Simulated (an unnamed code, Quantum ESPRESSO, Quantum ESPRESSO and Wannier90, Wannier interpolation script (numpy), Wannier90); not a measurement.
**FeGe: anomalous Hall and Nernst conductivities from Wannier functions**

How large a transverse current does the Berry curvature of FeGe drive, and how does it follow the filling?

Program: Quantum ESPRESSO and Wannier90. Level of theory: PBE, plane waves, spinors with spin–orbit coupling; Wannier interpolation. Results are calculated unless marked as measured.

Report form: the programs' logs are mostly left out.

The database entry behind the starting cell differs from later determinations by our own check (about 0.2 % short), so it need not match the best structure at ambient conditions.

**1. The structure**

It takes space group P2_13 (No. 198, cubic). Conventional cell: a = 4.689 Å, b = 4.689 Å, c = 4.689 Å, α = 90.00°, β = 90.00°, γ = 90.00°. Nearest to Fe lie 7 Ge at 2.38 to 2.64 Å. Nearest to Ge lie 7 Fe at 2.38 to 2.64 Å. Farther neighbours are not listed.

The cell is taken from the Crystallography Open Database. 

**2. SCF on spinors**

Without spin–orbit coupling the anomalous Hall conductivity of a collinear magnet vanishes, so the run uses two-component states. It also sets the energy scale for the windows of the Wannier step. With the coupling on, the direction of the moments lowers the symmetry and decides which components may be finite.

Starting order: parallel moments, majority spin along (0.58, 0.58, 0.58).

Contents of scf.in:

```
&control
  calculation = 'scf', prefix = 'w', outdir = './tmp', pseudo_dir = './pseudo'
/
&system
  ibrav = 0, nat = 8, ntyp = 2
  ecutwfc = 68
  occupations = 'smearing', smearing = 'fd', degauss = 0.003675
  nbnd = 179
  noncolin = .true., lspinorb = .true.
  starting_magnetization(1) = 0.262, angle1(1) = 54.7356, angle2(1) = 45.0000
/
&electrons
  conv_thr = 1e-09, mixing_beta = 0.4, mixing_mode = 'plain', electron_maxstep = 100
/
CELL_PARAMETERS angstrom
 4.68900000 0.00000000 0.00000000
 0.00000000 4.68900000 0.00000000
 0.00000000 0.00000000 4.68900000
ATOMIC_SPECIES
 Fe 1.0 Fe.upf
 Ge 1.0 Ge.upf
ATOMIC_POSITIONS crystal
 Fe 0.13500000 0.13500000 0.13500000
 Fe 0.36500000 0.86500000 0.63500000
 Fe 0.63500000 0.36500000 0.86500000
 Fe 0.86500000 0.63500000 0.36500000
 Ge 0.84200000 0.84200000 0.84200000
 Ge 0.65800000 0.15800000 0.34200000
 Ge 0.34200000 0.65800000 0.15800000
 Ge 0.15800000 0.34200000 0.65800000
K_POINTS automatic
 4 4 4 0 0 0
```

Command:

```sh
$ OMP_NUM_THREADS=1 mpirun -n 8 pw.x -nk 8 -in scf.in > scf.out
```

Wall time 6.6 min (8 MPI ranks of Arm Neoverse V2, shared host).

Numbers from this step:

```
Fermi energy           : 17.72 eV
magnetization          : 2.64, 2.64, 2.64 μB
absolute magnetization : 5.91 μB
```

Spin moment in the sphere by atom:

```csv
atom,x (μB),y (μB),z (μB),size
Fe1,0.75,0.75,0.75,1.29
Fe2,0.73,0.76,0.74,1.29
Fe3,0.74,0.73,0.76,1.29
Fe4,0.76,0.74,0.73,1.29
Ge5,-0.04,-0.04,-0.04,0.06
Ge6,-0.04,-0.04,-0.04,0.06
Ge7,-0.04,-0.04,-0.04,0.06
Ge8,-0.04,-0.04,-0.04,0.06
```

The run ends ferromagnetic, in the typed pattern.

**3. States along a path**

A path that lies mostly off the mesh serves as the test of the interpolation.

Contents of bands.in:

```
&control
  calculation = 'bands', prefix = 'w', outdir = './tmp', pseudo_dir = './pseudo', verbosity = 'low'
/
&system
  ibrav = 0, nat = 8, ntyp = 2
  ecutwfc = 68
  occupations = 'smearing', smearing = 'fd', degauss = 0.003675
  nbnd = 179
  noncolin = .true., lspinorb = .true.
  starting_magnetization(1) = 0.262, angle1(1) = 54.7356, angle2(1) = 45.0000
/
&electrons
  conv_thr = 1e-09, mixing_beta = 0.4, mixing_mode = 'plain', electron_maxstep = 100, diago_full_acc = .true.
/
CELL_PARAMETERS angstrom
 4.68900000 0.00000000 0.00000000
 0.00000000 4.68900000 0.00000000
 0.00000000 0.00000000 4.68900000
ATOMIC_SPECIES
 Fe 1.0 Fe.upf
 Ge 1.0 Ge.upf
ATOMIC_POSITIONS crystal
 Fe 0.13500000 0.13500000 0.13500000
 Fe 0.36500000 0.86500000 0.63500000
 Fe 0.63500000 0.36500000 0.86500000
 Fe 0.86500000 0.63500000 0.36500000
 Ge 0.84200000 0.84200000 0.84200000
 Ge 0.65800000 0.15800000 0.34200000
 Ge 0.34200000 0.65800000 0.15800000
 Ge 0.15800000 0.34200000 0.65800000
K_POINTS crystal_b
6
 0.00000000 0.00000000 0.00000000 10
 0.00000000 0.50000000 0.00000000 10
 0.50000000 0.50000000 0.00000000 10
 0.00000000 0.00000000 0.00000000 10
 0.50000000 0.50000000 0.50000000 10
 0.00000000 0.50000000 0.00000000 10
```

Command:

```sh
$ OMP_NUM_THREADS=1 mpirun -n 8 pw.x -nk 8 -in bands.in > bands.out
```

Wall time 6 min (8 MPI ranks).

**4. States on the Wannier mesh**

This interface needs every point of a uniform mesh, without symmetry, and many empty states for the outer window.

Contents of nscf.in:

```
&control
  calculation = 'nscf', prefix = 'w', outdir = './tmp', pseudo_dir = './pseudo', verbosity = 'low'
/
&system
  ibrav = 0, nat = 8, ntyp = 2
  ecutwfc = 68
  occupations = 'smearing', smearing = 'fd', degauss = 0.003675
  nbnd = 282
  noncolin = .true., lspinorb = .true.
  starting_magnetization(1) = 0.262, angle1(1) = 54.7356, angle2(1) = 45.0000
  nosym = .true., noinv = .true.
/
&electrons
  conv_thr = 1e-09, mixing_beta = 0.4, mixing_mode = 'plain', electron_maxstep = 100, diago_full_acc = .true.
/
CELL_PARAMETERS angstrom
 4.68900000 0.00000000 0.00000000
 0.00000000 4.68900000 0.00000000
 0.00000000 0.00000000 4.68900000
ATOMIC_SPECIES
 Fe 1.0 Fe.upf
 Ge 1.0 Ge.upf
ATOMIC_POSITIONS crystal
 Fe 0.13500000 0.13500000 0.13500000
 Fe 0.36500000 0.86500000 0.63500000
 Fe 0.63500000 0.36500000 0.86500000
 Fe 0.86500000 0.63500000 0.36500000
 Ge 0.84200000 0.84200000 0.84200000
 Ge 0.65800000 0.15800000 0.34200000
 Ge 0.34200000 0.65800000 0.15800000
 Ge 0.15800000 0.34200000 0.65800000
K_POINTS crystal
27
 0.0000000000 0.0000000000 0.0000000000 0.03703704
 0.0000000000 0.0000000000 0.3333333333 0.03703704
 0.0000000000 0.0000000000 0.6666666667 0.03703704
 ... (the rest of the uniform mesh)
```

Command:

```sh
$ OMP_NUM_THREADS=1 mpirun -n 8 pw.x -nk 8 -in nscf.in > nscf.out
```

Wall time 6.2 min (8 MPI ranks).

**5. Overlaps, projections and spin matrices**

Overlaps between neighbouring points give spreads and the position operator; the spin matrices serve the spin current.

Contents of pw2wan.in:

```
&inputpp
  outdir = './tmp', prefix = 'w', seedname = 'w'
  write_mmn = .true., write_amn = .true., write_spn = .true., spn_formatted = .true.
/
```

Command:

```sh
$ OMP_NUM_THREADS=1 mpirun -n 8 pw2wannier90.x -in pw2wan.in > pw2wannier90.out
```

Wall time 40 s (8 MPI ranks).

**6. Wannier90**

The subspace is chosen for smoothness across the zone with the frozen states kept; with no localisation steps the functions are the projections of the trial orbitals on that subspace.

Contents of w.win:

```
num_wann = 104
num_bands = 210
exclude_bands = 1-72
dis_win_max = 55.88
dis_froz_max = 19.72
dis_num_iter = 100
dis_conv_tol = 1e-7
dis_mix_ratio = 0.8
num_iter = 0
conv_tol = 1e-6
conv_window = 4
num_print_cycles = 50
guiding_centres = true
spinors = true
spn_formatted = true
write_u_matrices = true
begin projections
f=0.135000,0.135000,0.135000:s;p;d
f=0.365000,0.865000,0.635000:s;p;d
f=0.635000,0.365000,0.865000:s;p;d
f=0.865000,0.635000,0.365000:s;p;d
f=0.842000,0.842000,0.842000:s;p
f=0.658000,0.158000,0.342000:s;p
f=0.342000,0.658000,0.158000:s;p
f=0.158000,0.342000,0.658000:s;p
end projections
begin unit_cell_cart
ang
 4.68900000 0.00000000 0.00000000
 0.00000000 4.68900000 0.00000000
 0.00000000 0.00000000 4.68900000
end unit_cell_cart
begin atoms_frac
Fe 0.13500000 0.13500000 0.13500000
Fe 0.36500000 0.86500000 0.63500000
Fe 0.63500000 0.36500000 0.86500000
Fe 0.86500000 0.63500000 0.36500000
Ge 0.84200000 0.84200000 0.84200000
Ge 0.65800000 0.15800000 0.34200000
Ge 0.34200000 0.65800000 0.15800000
Ge 0.15800000 0.34200000 0.65800000
end atoms_frac
mp_grid = 3 3 3
begin kpoints
 0.0000000000 0.0000000000 0.0000000000
 0.0000000000 0.0000000000 0.3333333333
 0.0000000000 0.0000000000 0.6666666667
 ... (the rest of the uniform mesh)
end kpoints
```

Command:

```sh
$ OMP_NUM_THREADS=1 mpirun -n 8 wannier90.x w > wannier90.out
```

Wannier90's subspace iteration was stopped at its cap, which is common practice; the check of the interpolation is the first test of the model.

Read from the output:

* gauge-invariant spread: 71.64 Å²
* diagonal spread: 0.003725 Å²
* off-diagonal spread: 56.23 Å²
* total spread: 127.9 Å²

**7. Check of the interpolation**

Before any sum the model is held against the path.

Contents of w.win:

```
(the same file with)
geninterp = true
```

Command:

```sh
$ OMP_NUM_THREADS=1 postw90.x w > geninterp.out
```

Wannier model against the run's bands. The electronic bands at the labelled points (eV, zero at the Fermi level; # counts the bands kept):

```
  point    #37    #38    #39    #40    #41    #42    #43    #44
      Γ  -0.47  -0.46   0.15   0.17   0.18   0.33   0.33   1.00
halfway  -0.60  -0.18   0.02   0.23   0.34   0.40   0.49   0.77
      X  -0.61  -0.59   0.07   0.08   0.33   0.36   0.64   0.65
halfway  -0.52  -0.50  -0.19  -0.18   0.21   0.23   0.50   0.50
      M  -0.49  -0.48  -0.29  -0.28  -0.01  -0.01   0.10   0.10
halfway  -0.53  -0.22  -0.13   0.03   0.25   0.32   0.35   0.68
      Γ  -0.47  -0.46   0.15   0.17   0.18   0.33   0.33   1.00
halfway  -0.51  -0.26  -0.15  -0.01   0.01   0.02   0.22   0.70
      R  -0.23  -0.23  -0.22  -0.21  -0.15  -0.14  -0.12  -0.12
halfway  -0.47  -0.45  -0.18  -0.18   0.11   0.12   0.26   0.27
      X  -0.61  -0.59   0.07   0.08   0.33   0.36   0.64   0.65
```

The same for DFT:

```csv
point,#37,#38,#39,#40,#41,#42,#43,#44
Γ,-0.47,-0.46,0.15,0.17,0.18,0.33,0.33,1.00
X,-0.59,-0.57,0.07,0.08,0.34,0.37,0.66,0.68
M,-0.51,-0.49,-0.27,-0.27,0.02,0.02,0.10,0.10
Γ,-0.47,-0.46,0.15,0.17,0.18,0.33,0.33,1.00
R,-0.24,-0.23,-0.23,-0.22,-0.15,-0.14,-0.12,-0.11
X,-0.59,-0.57,0.07,0.08,0.34,0.37,0.66,0.68
```

Numbers from this step:

```
miss along the path near the Fermi energy, r.m.s.  : 0.0149 eV
miss along the path near the Fermi energy, largest : 0.1473 eV
```

**8. Hall conductivity by postw90**

postw90 sums the same curvature point by point at zero temperature, here on a coarse mesh as a check of size and sign.

Contents of w.win:

```
(the same file with)
berry = true
berry_task = ahc
berry_kmesh = 12 12 12
berry_curv_adpt_kmesh = 3
berry_curv_adpt_kmesh_thresh = 50
fermi_energy_min = 16.7160
fermi_energy_max = 18.7160
fermi_energy_step = 0.1
```

Command:

```sh
$ OMP_NUM_THREADS=1 mpirun -n 8 postw90.x w > ahc.out
```

T = 0 K, mesh [12, 12, 12]. Anomalous Hall conductivity against shift of the Fermi energy, zero at the Fermi energy typed for the model:

| shift of the Fermi energy (eV) | yz (S/cm) | zx (S/cm) | xy (S/cm) |
| --- | --- | --- | --- |
| -1.000 | -145 | -83.5 | -108 |
| -0.900 | -140 | -130 | -136 |
| -0.800 | -167 | -156 | -158 |
| -0.700 | -298 | -306 | -309 |
| -0.600 | -350 | -339 | -337 |
| -0.500 | -185 | -313 | -283 |
| -0.400 | -171 | -227 | -218 |
| -0.300 | -250 | -172 | -110 |
| -0.200 | -161 | -134 | -159 |
| -0.100 | 7 | 3.6 | 2.6 |
| 0.000 | -24.7 | -65.9 | -58.2 |
| 0.100 | -70.1 | -93.9 | -252 |
| 0.200 | -52 | -43.8 | -49 |
| 0.300 | -30.5 | -52.4 | -44.4 |
| 0.400 | -48.5 | -47.8 | -55.8 |
| 0.500 | -46.8 | -55.4 | -58.1 |
| 0.600 | -62 | -42 | -96.7 |
| 0.700 | -73.2 | -130 | -154 |
| 0.800 | -45 | -66 | -72.7 |
| 0.900 | -70 | -64.2 | -70.9 |
| 1.000 | -21.1 | -19.1 | -31.4 |

The scan is centred on the Fermi energy typed for the model. At zero temperature and on this coarse mesh it is a rough check: at zero shift it gives (-25, -66, -58) S/cm, and the dense sum at 300 K, made further on, gives (-21, -21, -21). The two lie far apart, so the check confirms nothing.

**9. Sums over the zone**

The Berry curvature peaks sharply where spin–orbit coupling splits states near the Fermi energy, so the sum is repeated on finer meshes, and a temperature smooths the occupation step.

A script takes Wannier90's subspace and gauge as they are, with no iterations of its own, and reads the exact spin matrices. Pairs of states closer than 0.02 eV are damped in the spin and orbital sums (the key broadening serves the optics alone). Meshes are rounded to multiples of the Wannier mesh, and the results are averaged over the point group, which imposes its zeros and equalities. The key l_leaves_out drops the listed p shells from the orbital operator. Vectors are given as (σ_yz, σ_zx, σ_xy). The axis is that of the majority spin, which the programs print as a positive magnetization (up less down electrons); the magnetic moment of electrons points against their spin, so papers that count along it give the other sign.

Contents of berry.in:

```
seed = w
model = wannier90
reduce_mesh = true
fermi_energy = 17.71599
temperature = 300
threads = 8
electrons = 48
moments = 0.745 0.745 0.745  0.728 0.758 0.742  0.742 0.728 0.758  0.758 0.742 0.728  -0.037 -0.037 -0.037  -0.037 -0.037 -0.037  -0.037 -0.037 -0.037  -0.037 -0.037 -0.037
meshes = 12 12 12  27 27 27  39 39 39
outer_window = 4.14 55.88
frozen_window = 4.14 19.72
l_leaves_out = 2 5 8 11  # p shells of the metals
broadening = 0.2
plane = -0.5 -0.5 -0.0  1 0 0  0 1 0
plane_points = 61
node_window = 0.2
node_mesh = 10
```

Command:

```sh
$ python berry.py berry.in
```

The job ended after 4.6 min (8 threads; peak memory 1.3 GiB; 22 min of CPU time).

The model follows the run's bands within 1.5 eV of the Fermi energy to 15 meV r.m.s. and 147 meV at worst, inside the 50 and 400 meV that were set as limits.

On the meshes from coarse to fine the Hall conductivity along the spin axis at 300 K reads -75, -32 and -37 S/cm. The last step changes it by about 13 %, so the sum is not converged.

T = 300 K, mesh [39, 39, 39]. Table of anomalous Hall conductivity, yz = zx = xy by shift of the Fermi energy, zero at the neutral filling:

| shift of the Fermi energy (eV) | anomalous Hall conductivity, yz = zx = xy (S/cm) |
| --- | --- |
| -1.50 | 47.1 |
| -1.40 | -36.1 |
| -1.30 | -183 |
| -1.20 | 6.8 |
| -1.10 | 112 |
| -1.00 | -103 |
| -0.90 | -121 |
| -0.80 | -143 |
| -0.65 | -386 |
| -0.55 | -274 |
| -0.45 | -229 |
| -0.35 | -255 |
| -0.25 | -198 |
| -0.15 | -74.6 |
| -0.05 | 13.2 |
| 0.00 | -21.2 |
| 0.05 | -42.4 |
| 0.15 | -7.5 |
| 0.25 | -11.6 |
| 0.35 | -26.8 |
| 0.45 | -56.8 |
| 0.55 | -66.8 |
| 0.65 | -90.5 |
| 0.80 | -80.6 |
| 0.90 | -53.4 |
| 1.00 | -19.9 |
| 1.10 | -51.3 |
| 1.20 | -37.3 |
| 1.30 | -26 |
| 1.40 | -39.4 |
| 1.50 | -83.3 |

T = 300 K, mesh [39, 39, 39]. Anomalous Nernst conductivity, yz = zx = xy against shift of the Fermi energy, zero at the neutral filling:

```csv
shift of the Fermi energy (eV),"anomalous Nernst conductivity, yz = zx = xy (A/(m K))"
-1.50,0.329
-1.40,1.43
-1.35,1.13
-1.25,-1.37
-1.20,-1.58
-1.10,0.675
-1.00,1.09
-0.95,0.019
-0.85,0.118
-0.75,1.03
-0.70,1.54
-0.60,-0.875
-0.55,-0.967
-0.45,0.198
-0.35,-0.412
-0.30,-0.461
-0.20,-0.957
-0.10,-0.666
-0.05,0.173
0.00,0.429
0.05,0.018
0.10,-0.297
0.20,0.037
0.30,0.105
0.35,0.261
0.45,0.087
0.55,0.073
0.60,0.15
0.70,0.196
0.75,-0.293
0.85,-0.172
0.95,-0.284
1.00,0.119
1.10,-0.089
1.20,-0.007
1.25,-0.076
1.35,0.142
1.40,0.043
1.50,0.473
```

Bands and moments of 0 K. Table of anomalous Nernst conductivity, yz = zx = xy by T:

| T (K) | anomalous Nernst conductivity, yz = zx = xy (A/(m K)) |
| --- | --- |
| 50 | 0.183 |
| 100 | 0.302 |
| 150 | 0.403 |
| 200 | 0.457 |
| 300 | 0.429 |
| 400 | 0.295 |
| 500 | 0.124 |

Sign(Ω) log10(1 + |Ω|/Å²), Ω along x of the filled states over k along [1.0, 0.0, 0.0] and k along [0.0, 1.0, 0.0].

Values, 12 rows by 16 columns, each cell a mean:
```
 0.23  0.66  0.51  0.37  0.04 -0.44 -0.18  0.09  0.12  0.31  0.41 -0.07 -0.41 -0.57 -0.73 -0.09
 0.23  0.66  0.70  0.54  0.17 -0.35 -0.35  0.06  0.18  0.44  0.36 -0.13 -0.52 -0.70 -0.66 -0.26
 0.11  0.26  0.40  0.36 -0.20 -0.47 -0.40  0.00  0.25  0.44  0.49  0.33 -0.21 -0.26 -0.11  0.04
 0.03 -0.16 -0.30 -0.73 -0.92 -0.69  0.11  0.46  0.20  0.11  0.61  0.90  0.87  0.53  0.37  0.21
 0.17  0.11 -0.35 -0.52 -0.26  0.02  0.33  0.31  0.26  0.03  0.29  0.35  0.64  0.54  0.32  0.21
 0.12  0.22  0.26  0.15 -0.18  0.48  0.18  0.14  0.16  0.09 -0.21  0.34  0.11 -0.11 -0.09  0.02
 0.11  0.21  0.25  0.15 -0.14  0.38  0.19  0.14  0.16  0.08 -0.09  0.32  0.10 -0.07 -0.07  0.02
 0.14  0.22 -0.18 -0.21  0.15  0.11  0.22  0.27  0.39  0.05  0.06 -0.04  0.42  0.46  0.33  0.22
 0.07 -0.12 -0.31 -0.71 -0.89 -0.58  0.24  0.56  0.37  0.12  0.45  0.86  0.90  0.59  0.41  0.24
 0.12  0.26  0.42  0.43 -0.06 -0.42 -0.33  0.03  0.21  0.41  0.45  0.18 -0.29 -0.27 -0.09  0.06
 0.19  0.61  0.70  0.60  0.34 -0.21 -0.24  0.10  0.13  0.36  0.27 -0.32 -0.59 -0.69 -0.60 -0.21
 0.24  0.63  0.53  0.41  0.11 -0.38 -0.06  0.10  0.11  0.37  0.37 -0.15 -0.45 -0.58 -0.72 -0.38
```
Columns: k along [1.0, 0.0, 0.0] from -0.5 to 0.5; rows upwards: k along [0.0, 1.0, 0.0] from -0.5 to 0.5.

Touching points found near the Fermi energy:

```csv
k1,k2,k3,lower band of the model,E - EF (eV),Chern number (0: line or unresolved)
-0.2869,-0.2869,-0.2869,48,-0.04,1
-0.4856,0.0105,0.019,47,0.066,0
0.0105,0.019,-0.4856,47,0.066,0
0.019,-0.4856,0.0105,47,0.066,0
-0.1814,-0.1814,-0.1814,49,0.122,-1
0.4536,0.4572,0.0059,50,0.102,0
0.0059,0.4536,0.4572,50,0.102,0
0.4572,0.0059,0.4536,50,0.102,0
0.0154,0.1068,0.0104,47,0.08,-1
0.0104,0.0154,0.1068,47,0.08,-1
0.1068,0.0104,0.0154,47,0.08,-1
0.4527,0.4527,0.4527,50,-0.137,0
0.223,0.223,0.223,49,0.043,0
0.0094,0.0094,0.0094,48,0.164,2
0.3108,0.3032,0.3061,48,-0.075,0
0.3032,0.3061,0.3108,48,-0.075,0
0.3061,0.3108,0.3032,48,-0.075,0
0.2261,-0.2059,0.2069,48,0.059,-1
0.2069,0.2261,-0.2059,48,0.059,-1
-0.2059,0.2069,0.2261,48,0.059,-1
-0.3564,0.179,0.4855,49,0.086,0
0.179,0.4855,-0.3564,49,0.086,0
0.4855,-0.3564,0.179,49,0.086,0
-0.382,0.1561,-0.4945,50,0.091,0
-0.4945,-0.382,0.1561,50,0.091,0
0.1561,-0.4945,-0.382,50,0.091,0
0.4798,-0.0504,-0.3918,49,0.124,0
-0.3918,0.4798,-0.0504,49,0.124,0
-0.0504,-0.3918,0.4798,49,0.124,0
0.3128,-0.325,-0.2795,48,-0.064,0
-0.325,-0.2795,0.3128,48,-0.064,0
-0.2795,0.3128,-0.325,48,-0.064,0
0.3772,-0.2282,-0.4602,50,0.047,0
-0.4602,0.3772,-0.2282,50,0.047,0
-0.2282,-0.4602,0.3772,50,0.047,0
-0.3127,0.2891,0.3547,48,-0.084,0
0.2891,0.3547,-0.3127,48,-0.084,0
0.3547,-0.3127,0.2891,48,-0.084,0
-0.4397,0.0468,-0.476,50,0.096,0
-0.476,-0.4397,0.0468,50,0.096,0
```

**10. Spin Hall conductivity by postw90**

postw90 gives one component by its own formula, as a check of size and sign.

Contents of w.win:

```
(the same file with)
berry = true
berry_task = shc
shc_method = qiao
berry_kmesh = 12 12 12
shc_alpha = 1
shc_beta = 2
shc_gamma = 3
kubo_adpt_smr = false
kubo_smr_fixed_en_width = 0.05
fermi_energy_min = 16.7160
fermi_energy_max = 18.7160
fermi_energy_step = 0.1
```

Command:

```sh
$ OMP_NUM_THREADS=1 mpirun -n 8 postw90.x w > shc.out
```

The component asked for, z:xy, has its spin off the axis of the moments.

T = 0 K, mesh [12, 12, 12]. The spin Hall conductivity, z:xy by shift of the Fermi energy, zero at the Fermi energy typed for the model:

| shift of the Fermi energy (eV) | spin Hall conductivity, z:xy ((hbar/e) S/cm) |
| --- | --- |
| -1.000 | -155 |
| -0.900 | -77.8 |
| -0.800 | -56.5 |
| -0.700 | -260 |
| -0.600 | -166 |
| -0.500 | -40.1 |
| -0.400 | -19 |
| -0.300 | -47.9 |
| -0.200 | -13.9 |
| -0.100 | 15.5 |
| 0.000 | 68.2 |
| 0.100 | 131 |
| 0.200 | 69.6 |
| 0.300 | 6.9 |
| 0.400 | 12.8 |
| 0.500 | -5.9 |
| 0.600 | 30.4 |
| 0.700 | 136 |
| 0.800 | 145 |
| 0.900 | 58.8 |
| 1.000 | 80.2 |

The scan is centred on the Fermi energy typed for the model. At zero temperature and on this coarse mesh it is a rough check: at zero shift it gives 68.2, and the dense sum at 300 K gave 106 for this component. The two also damp close pairs of states differently (0.05 and 0.02 eV), which matters where spin–orbit splittings are that small.

**11. Results**

```
state                                               : ferromagnetic
anomalous Hall conductivity at 300 K (yz, zx, xy)   : -21, -21, -21 S/cm
anomalous Nernst conductivity at 300 K (yz, zx, xy) : 0.43, 0.43, 0.43 A/(m K)
Wannier functions                                   : 104, miss along the path 15 meV r.m.s. near the Fermi energy
```

**Reading.** At 300 K the intrinsic Hall conductivity along the spin axis is -37 S/cm (in doubt, see below). In doubt: the Hall value (on the coarsest mesh the averaging over the point group removed a part that isn't small against it; on a common mesh the model from a second program gives 7 against -21.2 for one component). A shift of the Fermi energy by ±0.1 eV moves the largest component between -42.4 and 13.2 S/cm, so doping, disorder or another functional can change it much. The curvature is concentrated in small spots (up to 1154 Å² on the map), which is why the sums need dense meshes. The search found 9 touching points with a Chern number within 0.2 eV of the Fermi energy; their charges sum to -4, so the list is not whole. No headline spin Hall value is taken, since the listed components don't have their spin along these moments. Only the intrinsic part is computed; wherever there are carriers, scattering adds side-jump and skew parts of either sign. The typed magnetic state was kept; it was not shown to be the lowest, and a real sample may order otherwise.

[Logs and program files are shortened in this print: banners, set-up blocks, solver, clock and traceback lines can be left out without a mark of their own.]

[Logs are printed without paths, hosts, clocks, repeated set-up lines and the standing remarks that a program may print on its own settings, such as how far it seeks lower states.]

[Hosts, paths, dates, database ids (printed as entryN), source tags and the programs' standing remarks are cut or masked in the printed files.]

[Where a cell is said to come from a database of computed structures, the database is the Materials Project.]

[Lattice constants of own cells that a recipe calls measured were typed without a cited source.]

[This study's Quantum ESPRESSO runs used version 7.5.]
